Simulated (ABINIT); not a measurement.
**Beyond one shot: LiBr (P6_3mc)**

Wanted: G0W0 and self-consistent gaps of LiBr (P6_3mc), with the cost of the cycles.

Calculated with ABINIT 10.8.3; LDA and many-body steps on it, plane waves.

**1. Starting point**

Symmetry: P6_3mc, No. 186, hexagonal system. The conventional cell has a = 4.140 Å, b = 4.140 Å, c = 6.693 Å, α = 90.00°, β = 90.00°, γ = 120.00°. Li has 4 Br at 2.52 to 2.54 Å nearest. Nearest to Br lie 4 Li at 2.52 to 2.54 Å. Farther neighbours and most contacts between anions are not listed.

The cell and positions are those that the Materials Project relaxed with its own functionals (PBE, PBE+U or r2SCAN), kept fixed. This is not the form that LiBr usually takes at ambient conditions.

**2. Empty states on the mesh, 3×3×2 mesh, 81 bands**

This step: ABINIT 10.8.3; DFT, LDA, plane waves, norm-conserving pseudopotentials.

The sums over transitions need many empty states on a uniform mesh; this step solves for them.

File run.abi:

```
acell 3*1.0 Angstrom
rprim 
  4.139870978409 -0.000000000002 0.000000000000
  -2.069935489203 3.585233435693 0.000000000000
  0.000000000000 0.000000000000 6.693291490000
ntypat 2
znucl 3 35
natom 4
typat 1 1 2 2
xred 
  0.666666666667 0.333333333333 0.876875240000
  0.333333333333 0.666666666667 0.376875240000
  0.666666666667 0.333333333333 0.498122760000
  0.333333333333 0.666666666667 0.998122760000
pp_dirpath "pseudos"
pseudos "Li.upf, Br.upf"
ecut 33
ngkpt 3 3 2
nshiftk 1
shiftk 0 0 0
kptopt 1
chksymbreak 0
iscf -2
irdden 1
istwfk *1
nband 81
nbdbuf 6
tolwfr 1e-09
nstep 60
prtvol 0
indata_prefix "in"
outdata_prefix "out"
tmpdata_prefix "tmp"
```

Run with:

```
$ OMP_NUM_THREADS=1 mpirun -n 4 abinit run.abi > log
```

Numbers of over 12 decimals in the logs are rounded to 6 here.

Output:

```text
.Version 10.8.3 of ABINIT. v10.8.2 released Aug 2026.

 Symmetries : space group P6_3 m c (#186); Bravais hP (primitive hexag.)
[... echo of the input left out ...]
== DATASET  1 ==================================================================
-   mpi_nproc: 4, omp_nthreads: 1 (-1 if OMP is not activated)

--- !DatasetInfo
iteration_state: {dtset: 1, }
dimensions: {natom: 4, nkpt: 6, mband: 81, nsppol: 1, nspinor: 1, nspden: 1, mpw: 6102, }
cutoff_energies: {ecut:  33.0, pawecutdg:  -1.0, }
[...]
1.35012    1.36485    1.36485    1.37311    1.37311    1.41900    1.43954    1.45472
   1.45472    1.47908    1.48553    1.48553    1.50293    1.50293    1.52874    1.53234
   1.53277
 prteigrs : prtvol=0 or 1, do not print more k-points.

== END DATASET(S) ==============================================================
================================================================================

 -outvars: echo values of variables after computation  --------
            nband          81
             nkpt           6
          spgroup         186
 [... the other variables as echoed above ...]

 Calculation completed.
```

It took 56 s on 4 MPI ranks of Intel Xeon Platinum 8259CL at 2.50GHz (Skylake/Cascade Lake), shared host; peak memory 0.37 GiB; 3.7 min of CPU time.

This step gave:

- gap: 4.634 eV
- k of the valence top: 0, 0, 0
- k of the conduction bottom: 0, 0, 0
- least direct gap: 4.634 eV
- k points computed: 6
- lowest point of the top converged band, above the valence top: 41.47 eV

On this mesh the gap is 4.634 eV.

The density comes from a self-consistent run that is not shown.

**3. Screening, 3×3×2 mesh, 75 bands, screening to 106.1 eV**

The RPA dielectric matrix is built and inverted for each q.

This step: RPA screening on LDA, plane waves, norm-conserving pseudopotentials.

run.abi, as its differences from that of step 2:

```diff
@@ -22,10 +22,11 @@
 chksymbreak 0
-iscf -2
-irdden 1
 istwfk *1
-nband 81
-nbdbuf 6
-tolwfr 1e-09
-nstep 60
-prtvol 0
+occopt 1
+irdwfk 1
+optdriver 3
+nband 75
+ecuteps 3.9
+inclvkb 2
+awtr 1
+symchi 1
 indata_prefix "in"
```

Output:

```text
.Version 10.8.3 of ABINIT. v10.8.2 released Aug 2026.

 Symmetries : space group P6_3 m c (#186); Bravais hP (primitive hexag.)
[... echo of the input left out ...]
== DATASET  1 ==================================================================
-   mpi_nproc: 4, omp_nthreads: 1 (-1 if OMP is not activated)

--- !DatasetInfo
iteration_state: {dtset: 1, }
dimensions: {natom: 4, nkpt: 6, mband: 75, nsppol: 1, nspinor: 1, nspden: 1, mpw: 6102, }
cutoff_energies: {ecut:  33.0, pawecutdg:  -1.0, }
electrons: {nelect:   2.00000000E+01, charge:   0.00000000E+00, occopt:   1.00000000E+00, tsmear:   1.00000000E-02, }

 SCREENING: Calculation of the susceptibility and dielectric matrices

 Based on a program developped by R.W. Godby, V. Olevano, G. Onida, and L. Reining.
 Incorporated in ABINIT by V. Olevano, G.-M. Rignanese, and M. Torrent.
.Using double precision arithmetic ; gwpc =  8

[... cell and pseudopotentials left out ...]
--------------------------------------------------------------------------------

 ==== K-mesh for the wavefunctions ====
 Number of points in the irreducible wedge :     6
[... list of points left out ...]
 Together with 12 symmetry operations and time-reversal symmetry
 yields    18 points in the full Brillouin Zone.

 ==== Q-mesh for the screening function ====
 Number of points in the irreducible wedge :     6
[... list of points left out ...]
 Together with 12 symmetry operations and time-reversal symmetry
 yields    18 points in the full Brillouin Zone.

 setmesh: FFT mesh size selected  =    27x   27x   48
          total number of points  =        34992

 vcoul_init : cutoff-mode = AUXILIARY_FUNCTION
 q-points for optical limit:   1
     1)      0.000010    0.000020    0.000030

- screening: taking advantage of time-reversal symmetry
- Maximum band index for partially occupied states nbvw = 10
- Remaining bands to be divided among processors   nbcw = 65
- Number of bands treated by each node ~16

 Number of electrons calculated from density =   20.0000; Expected =   20.0000
 average of density, n =  0.029832
 r_s =    2.0002
 omega_plasma =   16.6610 [eV]

 calculating chi0 at frequencies [eV] :
  1    0.000000E+00    0.000000E+00
  2    0.000000E+00    1.666097E+01

--------------------------------------------------------------------------------
  q-point number  1        q = ( 0.000000, 0.000000, 0.000000) [r.l.u.]
--------------------------------------------------------------------------------
[... chi0 elements left out ...]
 For q-point:  0.000010 0.000020 0.000030
  dielectric constant =   2.8130
  dielectric constant without local fields =   3.3647

  Average fulfillment of the sum rule on Im[epsilon] for q-point    1 :     69.40  [%]
[... wings left out ...]
  q-point number  2        q = ( 0.333333, 0.000000, 0.000000) [r.l.u.]
--------------------------------------------------------------------------------
[... chi0 elements left out ...]
  Average fulfillment of the sum rule on Im[epsilon] for q-point    2 :     75.56  [%]

 [... 4 further q-points ...]
```

Elapsed: 26 s, on 4 MPI ranks; peak memory 0.78 GiB.

Numbers from this step:

```
ε∞ with local fields, on this mesh, along the program's q direction : 2.813
the same without local fields                                       : 3.365
plasma frequency                                                    : 16.66 eV
plane waves in the screening matrix                                 : 251
```

Local fields lower ε∞ by 16 %. On a Γ-centred mesh this coarse the value itself is usually too large, while a short band sum pulls it down.

**4. G0W0**

The self-energy is evaluated for the states that the input lists, and the levels follow from it, in one-shot runs by the linearised quasiparticle equation.

This step: G0W0 on LDA, plane waves, norm-conserving pseudopotentials.

run.abi, as its differences from that of step 3:

```diff
@@ -25,8 +25,15 @@
 irdwfk 1
-optdriver 3
+optdriver 4
 nband 75
+gwcalctyp 0
+ecutsigx 33
+symsigma 1
+nkptgw 1
+kptgw 
+  0.0000000000 0.0000000000 0.0000000000
+bdgw 
+  8 12
 ecuteps 3.9
-inclvkb 2
-awtr 1
-symchi 1
+irdscr 1
+ppmodel 1
 indata_prefix "in"
```

Output:

```text
.Version 10.8.3 of ABINIT. v10.8.2 released Aug 2026.

 Symmetries : space group P6_3 m c (#186); Bravais hP (primitive hexag.)
[... echo of the input left out ...]
== DATASET  1 ==================================================================
-   mpi_nproc: 4, omp_nthreads: 1 (-1 if OMP is not activated)

--- !DatasetInfo
iteration_state: {dtset: 1, }
dimensions: {natom: 4, nkpt: 6, mband: 75, nsppol: 1, nspinor: 1, nspden: 1, mpw: 6102, }
cutoff_energies: {ecut:  33.0, pawecutdg:  -1.0, }
electrons: {nelect:   2.00000000E+01, charge:   0.00000000E+00, occopt:   1.00000000E+00, tsmear:   1.00000000E-02, }

 SIGMA: Calculation of the GW corrections

 Based on a program developped by R.W. Godby, V. Olevano, G. Onida, and L. Reining.
 Incorporated in ABINIT by V. Olevano, G.-M. Rignanese, and M. Torrent.
.Using double precision arithmetic ; gwpc =  8

[... cell and pseudopotentials left out ...]
--------------------------------------------------------------------------------

 ==== K-mesh for the wavefunctions ====
 Number of points in the irreducible wedge :     6
[... list of points left out ...]
 Together with 12 symmetry operations and time-reversal symmetry
 yields    18 points in the full Brillouin Zone.

 ==== Q-mesh for screening function ====
 Number of points in the irreducible wedge :     6
[... list of points left out ...]
 Together with 12 symmetry operations and time-reversal symmetry
 yields    18 points in the full Brillouin Zone.

 vcoul_init : cutoff-mode = AUXILIARY_FUNCTION
 q-points for optical limit:   1
     1)      0.000010    0.000020    0.000030
 setmesh: FFT mesh size selected  =    36x   36x   72
          total number of points  =        93312

 Number of electrons calculated from density =   20.0000; Expected =   20.0000
 average of density, n =  0.029832
 r_s =    2.0002
 omega_plasma =   16.6610 [eV]

 === KS Band Gaps ===
  >>>> For spin  1
   Minimum direct gap =   4.6339 [eV], located at k-point      :   0.0000  0.0000  0.0000
   Fundamental gap    =   4.6339 [eV], Top of valence bands at :   0.0000  0.0000  0.0000
                                       Bottom of conduction at :   0.0000  0.0000  0.0000
 SIGMA fundamental parameters:
 PLASMON POLE MODEL  1
 number of plane-waves for SigmaX                 6039
 number of plane-waves for SigmaC and W            251
 number of plane-waves for wavefunctions          6039
 number of bands                                    75
 number of independent spin polarizations            1
 number of spinorial components                      1
 number of k-points in IBZ                           6
 number of q-points in IBZ                           6
 number of symmetry operations                      12
 number of k-points in BZ                           18
 number of q-points in BZ                           18
 number of frequencies for dSigma/dE                 9
 frequency step for dSigma/dE [eV]                0.25
 number of omega for Sigma on real axis              0
 max omega for Sigma on real axis  [eV]           0.00
 zcut for avoiding poles [eV]                     0.10

 EPSILON^-1 parameters (SCR file):
 dimension of the eps^-1 matrix on file            251
 dimension of the eps^-1 matrix used               251
 number of plane-waves for wavefunctions          6039
 number of bands                                    75
 number of q-points in IBZ                           6
 number of frequencies                               2
 number of real frequencies                          1
 number of imag frequencies                          1

 matrix elements of self-energy operator (all in [eV])

 Perturbative Calculation

--- !SelfEnergy_ee
iteration_state: {dtset: 1, }
kpoint     : [   0.000,    0.000,    0.000, ]
spin       : 1
KS_gap     :    4.634
QP_gap     :    7.046
Delta_QP_KS:    2.412
data: !SigmaeeData |
     Band     E0 <VxcDFT>   SigX SigC(E0)      Z dSigC/dE  Sig(E)    E-E0       E
        8  -1.089 -12.919 -16.584   2.155   0.815  -0.228 -14.149  -1.230  -2.319
        9  -1.089 -12.919 -16.584   2.155   0.815  -0.228 -14.149  -1.230  -2.319
       10  -1.047 -12.934 -16.521   2.109   0.815  -0.227 -14.138  -1.204  -2.251
       11   3.587  -7.533  -3.325  -2.791   0.853  -0.173  -6.325   1.208   4.795
       12   5.619  -8.015  -3.455  -2.897   0.848  -0.179  -6.605   1.410   7.029

== END DATASET(S) ==============================================================
================================================================================

 -outvars: echo values of variables after computation  --------
           etotal      0.0000000000E+00
            nband          75
             nkpt           6
          spgroup         186
 [... the other variables as echoed above ...]

 Calculation completed.
```

Elapsed: 8 s, on 4 MPI ranks; peak memory 0.65 GiB; 31 s of CPU time.

Numbers from this step:

| Property | Result |
| --- | --- |
| G0W0 gap on the points computed | 7.046 eV |
| starting gap on the mesh | 4.634 eV |
| k of the valence top | 0, 0, 0 |
| k of the conduction bottom | 0, 0, 0 |
| Z at the valence top | 0.815 |
| Z at the conduction bottom | 0.853 |
| least direct G0W0 gap on the computed points | 7.046 eV |

The gap on the mesh goes from 4.63 eV to 7.05 eV, a correction of +2.41 eV.

**5. evGW0, cycle 1**

This step: evGW0 on LDA, plane waves, norm-conserving pseudopotentials.

run.abi, as its differences from that of step 4:

```diff
@@ -27,10 +27,20 @@
 nband 75
-gwcalctyp 0
+gwcalctyp 10
 ecutsigx 33
 symsigma 1
-nkptgw 1
+nkptgw 6
 kptgw 
   0.0000000000 0.0000000000 0.0000000000
+  0.3333333333 0.0000000000 0.0000000000
+  0.3333333333 0.3333333333 0.0000000000
+  0.0000000000 0.0000000000 0.5000000000
+  0.3333333333 0.0000000000 0.5000000000
+  0.3333333333 0.3333333333 0.5000000000
 bdgw 
-  8 12
+  1 18
+  1 18
+  1 18
+  1 18
+  1 18
+  1 18
 ecuteps 3.9
```

Output:

```text
.Version 10.8.3 of ABINIT. v10.8.2 released Aug 2026.

 Symmetries : space group P6_3 m c (#186); Bravais hP (primitive hexag.)
[... echo of the input left out ...]
== DATASET  1 ==================================================================
-   mpi_nproc: 4, omp_nthreads: 1 (-1 if OMP is not activated)

--- !DatasetInfo
iteration_state: {dtset: 1, }
dimensions: {natom: 4, nkpt: 6, mband: 75, nsppol: 1, nspinor: 1, nspden: 1, mpw: 6102, }
cutoff_energies: {ecut:  33.0, pawecutdg:  -1.0, }
electrons: {nelect:   2.00000000E+01, charge:   0.00000000E+00, occopt:   1.00000000E+00, tsmear:   1.00000000E-02, }

 SIGMA: Calculation of the GW corrections

 Based on a program developped by R.W. Godby, V. Olevano, G. Onida, and L. Reining.
 Incorporated in ABINIT by V. Olevano, G.-M. Rignanese, and M. Torrent.
.Using double precision arithmetic ; gwpc =  8

[... cell and pseudopotentials left out ...]
--------------------------------------------------------------------------------

 ==== K-mesh for the wavefunctions ====
 Number of points in the irreducible wedge :     6
[... list of points left out ...]
 Together with 12 symmetry operations and time-reversal symmetry
 yields    18 points in the full Brillouin Zone.

 ==== Q-mesh for screening function ====
 Number of points in the irreducible wedge :     6
[... list of points left out ...]
 Together with 12 symmetry operations and time-reversal symmetry
 yields    18 points in the full Brillouin Zone.

 vcoul_init : cutoff-mode = AUXILIARY_FUNCTION
 q-points for optical limit:   1
     1)      0.000010    0.000020    0.000030
 setmesh: FFT mesh size selected  =    36x   36x   72
          total number of points  =        93312

 Number of electrons calculated from density =   20.0000; Expected =   20.0000
[...]
data: !SigmaeeData |
     Band     E_DFT   <VxcDFT>   E(N-1)  <Hhartree>   SigX  SigC[E(N-1)]    Z     dSigC/dE  Sig[E(N)]  DeltaE  E(N)_pert E(N)_diago
[...]
--- !SelfEnergy_ee
iteration_state: {dtset: 1, }
kpoint     : [   0.333,    0.333,    0.500, ]
spin       : 1
KS_gap     :    7.711
QP_gap     :   10.400
Delta_QP_KS:    2.690
data: !SigmaeeData |
     Band     E_DFT   <VxcDFT>   E(N-1)  <Hhartree>   SigX  SigC[E(N-1)]    Z     dSigC/dE  Sig[E(N)]  DeltaE  E(N)_pert E(N)_diago
[...]
17     9.797    -8.046     9.797    17.843    -3.150    -3.075     0.841    -0.190    -6.516     1.531    11.328    11.618
       18     9.797    -8.046     9.797    17.843    -3.150    -3.075     0.841    -0.190    -6.516     1.531    11.328    11.618

 New Fermi energy :        4.554262E-02 Ha ,    1.239278E+00 eV
 New Exchange energy :    -8.004018E+00 Ha ,   -2.178004E+02 eV

 === QP Band Gaps ===
  >>>> For spin  1
   Minimum direct gap =   7.5282 [eV], located at k-point      :   0.0000  0.0000  0.0000
   Fundamental gap    =   7.5282 [eV], Top of valence bands at :   0.0000  0.0000  0.0000
                                       Bottom of conduction at :   0.0000  0.0000  0.0000

 writing QP data on file : out_QPS

 Convergence of QP corrections
 >>>>> For spin  1 <<<<<
.  kptgw no:  1; Maximum DeltaE = (  -8.193  -0.000) for band index:  1
.  kptgw no:  2; Maximum DeltaE = (  -8.213  -0.001) for band index:  1
.  kptgw no:  3; Maximum DeltaE = (  -8.214   0.000) for band index:  1
.  kptgw no:  4; Maximum DeltaE = (  -8.200  -0.002) for band index:  2
.  kptgw no:  5; Maximum DeltaE = (  -8.208  -0.004) for band index:  1
.  kptgw no:  6; Maximum DeltaE = (  -8.209  -0.002) for band index:  2

== END DATASET(S) ==============================================================
================================================================================

 -outvars: echo values of variables after computation  --------
           etotal      0.0000000000E+00
            nband          75
             nkpt           6
          spgroup         186
 [... the other variables as echoed above ...]

 Calculation completed.
```

Elapsed: 1.9 min, on 4 MPI ranks; peak memory 1.5 GiB.

This step gave:

| Item | Value |
| --- | --- |
| quasiparticle gap on the mesh | 7.528 eV |
| gap of the density functional on the mesh | 4.634 eV |
| k of the valence top | 0, 0, 0 |
| k of the conduction bottom | 0, 0, 0 |
| Z at the valence top | 0.815 |
| Z at the conduction bottom | 0.853 |
| least direct quasiparticle gap on the computed points | 7.528 eV |

Against G0W0 in ABINIT (3×3×2 mesh, 75 bands, screening to 106.1 eV, Godby-Needs plasmon pole), the gap moves by +0.482 eV. This first cycle still uses the starting levels; it takes the full correction, at all points of the mesh, and its linearised value is 7.046 eV.

**6. evGW0, cycle 2**

The corrected levels of the last cycle go back in.

run.abi, as its differences from that of step 5:

```diff
@@ -48,2 +48,3 @@
 ppmodel 1
+irdqps 1
 indata_prefix "in"
```

Output:

```text
.Version 10.8.3 of ABINIT. v10.8.2 released Aug 2026.

 Symmetries : space group P6_3 m c (#186); Bravais hP (primitive hexag.)
[... echo of the input left out ...]
== DATASET  1 ==================================================================
-   mpi_nproc: 4, omp_nthreads: 1 (-1 if OMP is not activated)

--- !DatasetInfo
iteration_state: {dtset: 1, }
dimensions: {natom: 4, nkpt: 6, mband: 75, nsppol: 1, nspinor: 1, nspden: 1, mpw: 6102, }
cutoff_energies: {ecut:  33.0, pawecutdg:  -1.0, }
[...]
.  kptgw no:  4; Maximum DeltaE = (  -0.409   0.041) for band index:  4
.  kptgw no:  5; Maximum DeltaE = (  -0.299   0.054) for band index:  3
.  kptgw no:  6; Maximum DeltaE = (  -0.257   0.037) for band index:  4

== END DATASET(S) ==============================================================
================================================================================

 -outvars: echo values of variables after computation  --------
           etotal      0.0000000000E+00
            nband          75
             nkpt           6
          spgroup         186
 [... the other variables as echoed above ...]

 Calculation completed.
```

It took 1.9 min on 4 MPI ranks; peak memory 1.5 GiB; 7.5 min of CPU time.

This step gave:

- quasiparticle gap on the mesh: 7.391 eV
- gap of the density functional on the mesh: 4.634 eV
- k of the valence top: 0, 0, 0
- k of the conduction bottom: 0, 0, 0
- least direct quasiparticle gap on the computed points: 7.391 eV

Against the cycle before, the gap moves by −0.137 eV.

[end of part 1 of 3]

[Paths, hosts, dates, memory and timing lines, banners, echoed tables and standing remarks are left out of the program output.]

[Logs are printed without paths, hosts, clocks, repeated set-up lines and the standing remarks that a program may print on its own settings, such as how far it seeks lower states.]

[Runs of the session that timed out or met a known fault of the program may be left out.]

[Hosts, paths, dates, database ids (printed as entryN), source tags and the programs' standing remarks are cut or masked in the printed files.]

[G0W0 gaps are taken among the corrected bands and points alone; a level outside them can change the order at an edge.]

[Where the unnamed code stands beside ABINIT at settings called matched, ABINIT's density can come from a denser mesh and the files from another edition; pairs whose starting gaps differed by over 0.03 eV were left out, so agreement reads better than it is.]
